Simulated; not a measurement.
# RbCl (Pm-3m): phonons and vibrational spectra, part 3 of 3

Wanted: vibrations and spectra of RbCl (Pm-3m); the cell is already relaxed. After the zone centre comes a 4×4×4 q mesh on a 8×8×8 k mesh.

DFT LDA, scalar-relativistic, plane waves, PAW; PAW set soft_1.

So far, highest frequency on the path or at a solved wavevector (cm⁻¹): step 3 (phonons on a q mesh) 183.

## (4) The same by displaced supercells

Finite displacements in a 2×2×2 supercell give force constants from forces alone. They are exact at the wavevectors that the supercell holds, where they check the linear-response result.

The input, input.yaml:

```yaml
crystal:
  lattice:
    - [3.7848793224, 0.0, 0.0]
    - [0.0, 3.7848793224, 0.0]
    - [0.0, 0.0, 3.7848793224]
  atoms:
    - { symbol: Rb, position: [0.0, 0.0, 0.0] }
    - { symbol: Cl, position: [0.5, 0.5, 0.5] }
kpoints:
  mp_grid: { grid: [8, 8, 8] }
hamiltonian:
  xc: lda
  pseudopotentials: { kind: paw, paw: { folder: soft_1 }, xc_functional: pbe }
scf:
  occupations: { method: fixed }
output:
  eigenvalues: true
phonons:
  method: fd
  supercell: [2, 2, 2]
  temperatures: { t_max: 1000, t_step: 50 }
  qpath:
    path:
      - [[0.0, 0.0, 0.0], [0.0, 0.5, 0.0], [0.5, 0.5, 0.0], [0.0, 0.0, 0.0], [0.5, 0.5, 0.5], [0.0, 0.5, 0.0]]
      - [[0.5, 0.5, 0.5], [0.5, 0.5, 0.0]]
    npoints: 10
  non_analytic_term:
    high_frequency_dielectric_tensor: [[2.9028, 0.0, 0.0], [0.0, 2.9028, 0.0], [0.0, 0.0, 2.9028]]
    born_effective_charges:
      - { species: Rb, tensor: [[1.2341, 0.0, 0.0], [0.0, 1.2341, 0.0], [0.0, 0.0, 1.2341]] }
      - { species: Cl, tensor: [[-1.2341, 0.0, 0.0], [0.0, -1.2341, 0.0], [0.0, 0.0, -1.2341]] }
    source: "zone-centre run at this cell"
```

The run is started by

```
> dft run input.yaml --threads 4 --pin off --max-ram 10240MiB --backend cpu --events-out ev --progress --plain --runs-dir out
```

Numbers of over 12 decimals in the logs are rounded to 6 here.

What it wrote:

```text
[...]
Crystal: 16 atoms, lattice volume = 433.757 Å³
Basis set: ecut = 420 eV, 8409 PW (Γ)
Bands: 80, of which v1, the nominal top of the filled ones, is band 64 counted from 1 (63 counted from 0)
Symmetry: 384 space group operations
k-points: 10 of 64
[...]
SCF iter   1: F=—  HF=-33750.128006 eV  |F-HF|=—  |Δ(HF+E_count)|=         —  Δρ=5.63e-9  dr2=4.54e-14  ethr=1.00e-12  ⟨swp⟩=3.0  Hψ=2018  notcnv=0
[...]
SCF iter   2: F=-33750.128006 eV  HF=-33750.128006 eV  |F-HF|=1.46e-11  |Δ(HF+E_count)|=  1.46e-11  Δρ=3.03e-9  dr2=1.39e-14  ethr=1.00e-12  ⟨swp⟩=2.0  Hψ=1193  notcnv=0
SCF 1 converged in 2 iterations: F = -33750.128006 eV  dr2 = 1.39e-14
[...]
Symmetry: 6 space group operations
k-points: 13 of 64 (time reversal used)
iter 1 solved again at ethr=1.71e-9 eV; its pass at ethr=3.10e-3 eV (dr2=2.19e-6 eV) is discarded
SCF iter   1: F=—  HF=-33750.128005 eV  |F-HF|=—  |Δ(HF+E_count)|=         —  Δρ=4.00e-5  dr2=1.62e-5  ethr=1.71e-9  ⟨swp⟩=4.2  Hψ=4476  notcnv=0  defer=110
eigensolver tolerance schedule calibrated: the retry pair's looser diagonalisation under-reported the residual by θ = 0.87 (0.14/decade); ethr = c·dr2/N_el runs at the constant in force after the calibration composes with the one it found (an armed cap, an earlier calibration), c = 5.2e-2
SCF iter   2: F=—  HF=-33750.128000 eV  |F-HF|=—  |Δ(HF+E_count)|=   5.10e-6  Δρ=1.43e-5  dr2=2.30e-6  ethr=1.71e-9  ⟨swp⟩=2.2  Hψ=1790  notcnv=0  defer=109
[...]
SCF iter   7: F=-33750.127999 eV  HF=-33750.127999 eV  |F-HF|=0.00e0  |Δ(HF+E_count)|=    0.00e0  Δρ=1.16e-8  dr2=5.78e-13  ethr=1.00e-12  ⟨swp⟩=6.0  Hψ=4618  notcnv=0
SCF 2 converged in 7 iterations: F = -33750.127999 eV  dr2 = 5.78e-13
[...]
SCF iter   7: F=-33750.127999 eV  HF=-33750.127999 eV  |F-HF|=7.28e-12  |Δ(HF+E_count)|=    0.00e0  Δρ=1.43e-8  dr2=1.81e-12  ethr=1.00e-12  ⟨swp⟩=6.0  Hψ=4628  notcnv=0
SCF 3 converged in 7 iterations: F = -33750.127999 eV  dr2 = 1.81e-12
SCF converged after 2 iterations
Free energy (F): -33750.128006 eV
[...]
Internal energy: -33750.128006 eV  (E = F + TS)
E sigma→0 (E₀):  -33750.128006 eV
Fermi energy:    3.391519 eV
[...]
--- Band table (eV; the first three rows and the last of 10) ---
  k-point 0: bands = [... 60 lower, 3.3195, 3.3915, 3.3915, 3.3915, 8.4955, 9.1965, 9.1965, 9.3361, ... 12 higher]
  k-point 1: bands = [... 60 lower, 3.2918, 3.2918, 3.3492, 3.3492, 8.9415, 9.3364, 9.5960, 9.5960, ... 12 higher]
  k-point 2: bands = [... 60 lower, 3.2510, 3.2510, 3.2510, 3.2510, 9.7428, 9.7428, 9.9843, 9.9843, ... 12 higher]
  k-point 9: bands = [... 60 lower, 2.6100, 2.6100, 2.6100, 2.6100, 11.5328, 11.5328, 11.5328, 11.5328, ... 12 higher]
--- Phonons: 2 displaced members + reference (amplitude 0.0025 Å, Σ member SCF iterations 14) ---
  symmetry images taken by strict's conditions (phonons.symmetry_images: auto; settled by no image being taken that strict refuses)
  ASR residual: 6.046e-5 → 0.000e0 eV/Å²; symmetrization residual: 4.207e-5 eV/Å²
  largest component of a force at the reference: 5.1e-29 eV/Å
  ASR residual per site (eV/Å²): 6.05e-5 5.21e-5
  Γ frequencies (cm⁻¹): 0.00 0.00 0.00 120.04 120.04 120.04
[...]
```

It took 21 s on 4 threads of Arm Neoverse V1, shared host; peak memory 1.2 GiB.

Numbers from this step:

| Property | Result |
| --- | --- |
| atoms in the supercell | 16 |
| sum-rule residual before enforcement | 6.05e-5 eV/Å² |

Interpolated from a 2×2×2 supercell, rough between the solved points, with the LO-TO term (at Γ the limit along the path; where Γ stands inside the path, tables give the limit on arrival). Phonon branches along the path, in cm⁻¹:

| point | branch 1 | branch 2 | branch 3 | branch 4 | branch 5 | branch 6 |
| --- | --- | --- | --- | --- | --- | --- |
| Γ | 0 | 0 | 0 | 120 | 120 | 183 |
| halfway | 39 | 39 | 75 | 114 | 114 | 178 |
| X | 60 | 60 | 105 | 105 | 113 | 168 |
| halfway | 58 | 74 | 95 | 100 | 131 | 156 |
| M | 55 | 79 | 79 | 96 | 149 | 149 |
| halfway | 48 | 57 | 89 | 108 | 136 | 156 |
| Γ | 0 | 0 | 0 | 120 | 120 | 183 |
| halfway | 64 | 64 | 90 | 129 | 129 | 144 |
| R | 86 | 86 | 86 | 144 | 144 | 144 |
| halfway | 73 | 73 | 88 | 121 | 132 | 150 |
| X | 60 | 60 | 105 | 105 | 113 | 168 |
| jump to R | 86 | 86 | 86 | 144 | 144 | 144 |
| halfway | 73 | 82 | 82 | 123 | 147 | 147 |
| M | 55 | 79 | 79 | 96 | 149 | 149 |

The phonon branches as a text plot (rows in cm⁻¹):

```
    179 |*****                  ****
    171 |     ***              *    *                    *
    164 |        **           *      **                **
    156 |          **        *                       **
    149 |            ********          *         ****      ******
    141 |            *    ***           ***********       *
    133 |           *        **          ***      ***      **
    126 |          *           **   *****          * *       *
    118 |***      *            *****                ****
    110 |   ******           **                       ****    *
    103 |      *****      ***                          ***     *
     95 |     *     *********                        **         *
     88 |    *      **   *   *         ****  ********     **
     80 |           *****     *            **    ***       ******
     72 |   *      *     **          **  **        ***       *
     65 |        **        **  *        *             ***     *
     57 |      ************  *         *                **     **
     50 |  * **            ****     *
     42 |   *                 * *    **
     34 | *                    *
     27 |  *                    *  **
     19 |**                     ** *
     11 |*                       *
      4 |                         *
         Γ      X      M          Γ            R        X|R     M
```

Tetrahedra on a 16×16×16 mesh, mean over bins of 2 cm-1. Interpolated from a 2×2×2 supercell, rough between the solved points. Phonon density of states against wavenumber; read off at these points:

wavenumber (cm⁻¹), phonon density of states (1/cm⁻¹/cell) and a bar:
```
      1.0     0.0000 
      7.0     0.0001 
     13.0     0.0008 
     19.0     0.0019 #
     27.0     0.0044 #
     33.0     0.0072 ##
     39.0     0.0111 ####
     45.0     0.0174 ######
     51.0     0.0284 #########
     57.0     0.0808 ###########################
     63.0     0.0583 ####################
     71.0     0.0534 ##################
     77.0     0.0615 #####################
     83.0     0.0616 #####################
     85.0     0.0717 ########################
     89.0     0.0477 ################
     91.0     0.0564 ###################
     95.0     0.0398 #############
    101.0     0.0361 ############
    107.0     0.0467 ################
    113.0     0.0505 #################
    121.0     0.0469 ################
    127.0     0.0400 #############
    133.0     0.0404 ##############
    139.0     0.0395 #############
    145.0     0.0786 ##########################
    147.0     0.0896 ##############################
    151.0     0.0450 ###############
    157.0     0.0266 #########
    165.0     0.0204 #######
    171.0     0.0111 ####
    177.0     0.0061 ##
    183.0     0.0001
```

At Γ the two methods differ by at most 0.0 cm⁻¹.

## (5) Results

```json
{
  "space group (within 0.01 Å)": "Pm-3m",
  "volume per atom": "27.1 Å³",
  "gap on the k-mesh": "5.10 eV",
  "highest optical mode at the zone centre (no LO-TO term)": "120 cm⁻¹",
  "top of the zone-centre spectrum with the field": "183 cm⁻¹",
  "lowest optical zone-centre mode": "120 cm⁻¹",
  "mean high-frequency dielectric constant": "2.90",
  "mean static dielectric constant": "6.73",
  "largest Born charge (third of the trace)": "1.23 e",
  "lowest mode on the q mesh (acoustic modes at Γ apart)": "39.5 cm⁻¹",
  "highest frequency on the path or at a solved wavevector": "183 cm⁻¹",
  "zero-point energy per atom": "19.1 meV",
  "heat capacity at 300 K": "24.4 J/(mol atoms K)",
  "vibrational entropy at 300 K": "44.7 J/(mol atoms K)",
  "Debye temperature (second moment)": "202 K",
  "imaginary modes on the 4×4×4 q mesh": "none"
}
```

**Reading.** The structure is a minimum as far as tested: no mode is imaginary at the 10 irreducible wavevectors of the 4×4×4 mesh, and the softest away from the acoustic zeros lies at 39 cm⁻¹. Without the field, the optical modes at Γ form one degenerate level at 120 cm⁻¹. The highest mode in this list at Γ, 120.0 cm⁻¹, is mostly motion of Cl (71 % of the kinetic energy). With the macroscopic field of the longitudinal modes the top of the zone-centre spectrum lies at 183 cm⁻¹, against 120 cm⁻¹ without it. Lattice motion raises the mean dielectric constant from 2.903 to 6.731. The strongest infrared line is at 120 cm⁻¹. Finite displacements and linear response differ by 0.0 cm⁻¹ in the highest zone-centre mode. The PAW files were made for PBE and serve the other functionals too. These are harmonic frequencies at zero temperature: anharmonic shifts, linewidths and thermal expansion are left out.

[Logs are printed without paths, hosts, clocks, repeated set-up lines and the standing remarks that a program may print on its own settings, such as how far it seeks lower states.]

[Hosts, paths, dates, database ids (printed as entryN), source tags and the programs' standing remarks are cut or masked in the printed files.]
